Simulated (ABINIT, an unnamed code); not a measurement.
# Rb2SiF6 (Fm-3m): G0W0 on several meshes in ABINIT, part 2 of 2

Aim: the GW shift of Rb2SiF6 (Fm-3m) against the k mesh.

ABINIT 10.8.3; LDA and many-body steps on it, plane waves. Known limits of the many-body steps: not at the basis limit; no spin-orbit coupling; coarse k mesh.

So far. Step 4 (2×2×2): The gap on the mesh goes from 7.15 eV to 11.41 eV, a correction of +4.26 eV. Step 5 (Empty states on the mesh, 4×4×4 mesh, 140 bands): On this mesh the gap is 7.149 eV.

### 7. 4×4×4

This step: G0W0 on LDA, plane waves, norm-conserving pseudopotentials.

The input, run.abi:

```
acell 3*1.0 Angstrom
rprim 
  -0.000000000000 4.176641685600 4.176641685600
  4.176641685600 -0.000000000000 4.176641685600
  4.176641685600 4.176641685600 -0.000000000000
ntypat 3
znucl 37 14 9
natom 9
typat 1 1 2 3 3 3 3 3 3
xred 
  0.750000000000 0.750000000000 0.750000000000
  0.250000000000 0.250000000000 0.250000000000
  0.000000000000 0.000000000000 0.000000000000
  0.796226170000 0.203773830000 0.796226170000
  0.203773830000 0.203773830000 0.796226170000
  0.796226170000 0.796226170000 0.203773830000
  0.203773830000 0.796226170000 0.203773830000
  0.203773830000 0.796226170000 0.796226170000
  0.796226170000 0.203773830000 0.203773830000
pp_dirpath "pseudos"
pseudos "Rb.upf, Si.upf, F.upf"
ecut 36
ngkpt 4 4 4
nshiftk 1
shiftk 0 0 0
kptopt 1
chksymbreak 0
istwfk *1
occopt 1
irdwfk 1
optdriver 4
nband 128
gwcalctyp 0
ecutsigx 36
symsigma 1
nkptgw 1
kptgw 
  0.0000000000 0.0000000000 0.0000000000
bdgw 
  30 35
ecuteps 4.2
irdscr 1
ppmodel 1
indata_prefix "in"
outdata_prefix "out"
tmpdata_prefix "tmp"
```

On the command line:

```
$ OMP_NUM_THREADS=1 mpirun -n 4 abinit run.abi > log
```

Numbers of over 12 decimals in the logs are rounded to 6 here.

The log of the run:

```text
.Version 10.8.3 of ABINIT. v10.8.2 released Aug 2026.

 Symmetries : space group Fm -3 m (#225); Bravais cF (face-center cubic)
[... echo of the input left out ...]
== DATASET  1 ==================================================================
-   mpi_nproc: 4, omp_nthreads: 1 (-1 if OMP is not activated)

--- !DatasetInfo
iteration_state: {dtset: 1, }
dimensions: {natom: 9, nkpt: 8, mband: 128, nsppol: 1, nspinor: 1, nspden: 1, mpw: 10197, }
cutoff_energies: {ecut:  36.0, pawecutdg:  -1.0, }
electrons: {nelect:   6.40000000E+01, charge:   0.00000000E+00, occopt:   1.00000000E+00, tsmear:   1.00000000E-02, }

 SIGMA: Calculation of the GW corrections

 Based on a program developped by R.W. Godby, V. Olevano, G. Onida, and L. Reining.
 Incorporated in ABINIT by V. Olevano, G.-M. Rignanese, and M. Torrent.
.Using double precision arithmetic ; gwpc =  8

[... cell and pseudopotentials left out ...]
--------------------------------------------------------------------------------

 ==== K-mesh for the wavefunctions ====
 Number of points in the irreducible wedge :     8
[... list of points left out ...]
 Together with 48 symmetry operations and time-reversal symmetry
 yields    64 points in the full Brillouin Zone.

 ==== Q-mesh for screening function ====
 Number of points in the irreducible wedge :     8
[... list of points left out ...]
 Together with 48 symmetry operations and time-reversal symmetry
 yields    64 points in the full Brillouin Zone.

 vcoul_init : cutoff-mode = AUXILIARY_FUNCTION
 q-points for optical limit:   1
     1)      0.000010    0.000020    0.000030
 setmesh: FFT mesh size selected  =    64x   64x   64
          total number of points  =       262144

 Number of electrons calculated from density =   64.0000; Expected =   64.0000
[...]
number of k-points in BZ                           64
 number of q-points in BZ                           64
 number of frequencies for dSigma/dE                 9
 frequency step for dSigma/dE [eV]                0.25
 number of omega for Sigma on real axis              0
 max omega for Sigma on real axis  [eV]           0.00
 zcut for avoiding poles [eV]                     0.10

 EPSILON^-1 parameters (SCR file):
 dimension of the eps^-1 matrix on file            411
 dimension of the eps^-1 matrix used               411
 number of plane-waves for wavefunctions         10081
 number of bands                                   128
 number of q-points in IBZ                           8
 number of frequencies                               2
 number of real frequencies                          1
 number of imag frequencies                          1

 matrix elements of self-energy operator (all in [eV])

 Perturbative Calculation

--- !SelfEnergy_ee
iteration_state: {dtset: 1, }
kpoint     : [   0.000,    0.000,    0.000, ]
spin       : 1
KS_gap     :    7.149
QP_gap     :   11.572
Delta_QP_KS:    4.424
data: !SigmaeeData |
     Band     E0 <VxcDFT>   SigX SigC(E0)      Z dSigC/dE  Sig(E)    E-E0       E
       30  -2.253 -22.863 -30.926   5.128   0.825  -0.212 -25.283  -2.421  -4.673
       31  -2.253 -22.863 -30.926   5.128   0.825  -0.212 -25.283  -2.421  -4.673
       32  -2.253 -22.863 -30.926   5.128   0.825  -0.212 -25.283  -2.421  -4.673
       33   4.896  -9.568  -4.853  -2.496   0.903  -0.108  -7.565   2.003   6.899
       34   7.486  -9.034  -3.907  -2.443   0.905  -0.105  -6.606   2.428   9.914
       35   7.486  -9.034  -3.907  -2.443   0.905  -0.105  -6.606   2.428   9.914

== END DATASET(S) ==============================================================
================================================================================

 -outvars: echo values of variables after computation  --------
           etotal      0.0000000000E+00
            nband         128
             nkpt           8
          spgroup         225
 [... the other variables as echoed above ...]

 Calculation completed.
```

This step gave:

```yaml
g0w0_gap_on_the_points_computed: 11.57 eV
starting_gap_on_the_mesh: 7.149 eV
k_of_the_valence_top: 0, 0, 0
k_of_the_conduction_bottom: 0, 0, 0
z_at_the_valence_top: 0.825
z_at_the_conduction_bottom: 0.903
least_direct_g0w0_gap_on_the_computed_points: 11.57 eV
```

Against G0W0 in ABINIT (2×2×2 mesh, 128 bands, screening to 114.3 eV, Godby-Needs plasmon pole), the gap moves by +0.161 eV.

### 8. The runs together

| run | mesh | bands | screening cutoff (eV) | DFT gap (eV) | gap on the mesh (eV) | direct (eV) | ε∞ used |
| --- | --- | --- | --- | --- | --- | --- | --- |
| 2×2×2 | 2×2×2 | 128 | 114.3 | 7.149 | 11.411 | 11.411 | 1.91 |
| 4×4×4 | 4×4×4 | 128 | 114.3 | 7.149 | 11.572 | 11.572 | 1.91 |

### 9. Summary of results

```json
{
  "2×2×2": "11.411 eV",
  "4×4×4": "11.572 eV",
  "known limits": "not at the basis limit; no spin-orbit coupling; coarse k mesh"
}
```

What this shows: 4×4×4: +0.161 eV against 2×2×2. Bands and cutoff are finite, so the gap is not at the basis limit. The miss can reach some tenths of an eV and take either sign; the mesh is an error of its own. In the G0W0 runs levels were corrected at 1 k point alone, so a gap called «on the mesh» is the least over those, and an edge elsewhere would be missed. The 2×2×2 mesh is coarse for this cell, which bears on the long-range parts of exchange and screening. The many-body steps are scalar-relativistic: spin-orbit coupling is not in them.

[Paths, hosts, dates, memory and timing lines, banners, echoed tables and standing remarks are left out of the program output.]

[Logs are printed without paths, hosts, clocks, repeated set-up lines and the standing remarks that a program may print on its own settings, such as how far it seeks lower states.]

[Runs of the session that timed out or met a known fault of the program may be left out.]

[Hosts, paths, dates, database ids (printed as entryN), source tags and the programs' standing remarks are cut or masked in the printed files.]

[G0W0 gaps are taken among the corrected bands and points alone; a level outside them can change the order at an edge.]

[Where the unnamed code stands beside ABINIT at settings called matched, ABINIT's density can come from a denser mesh and the files from another edition; pairs whose starting gaps differed by over 0.03 eV were left out, so agreement reads better than it is.]
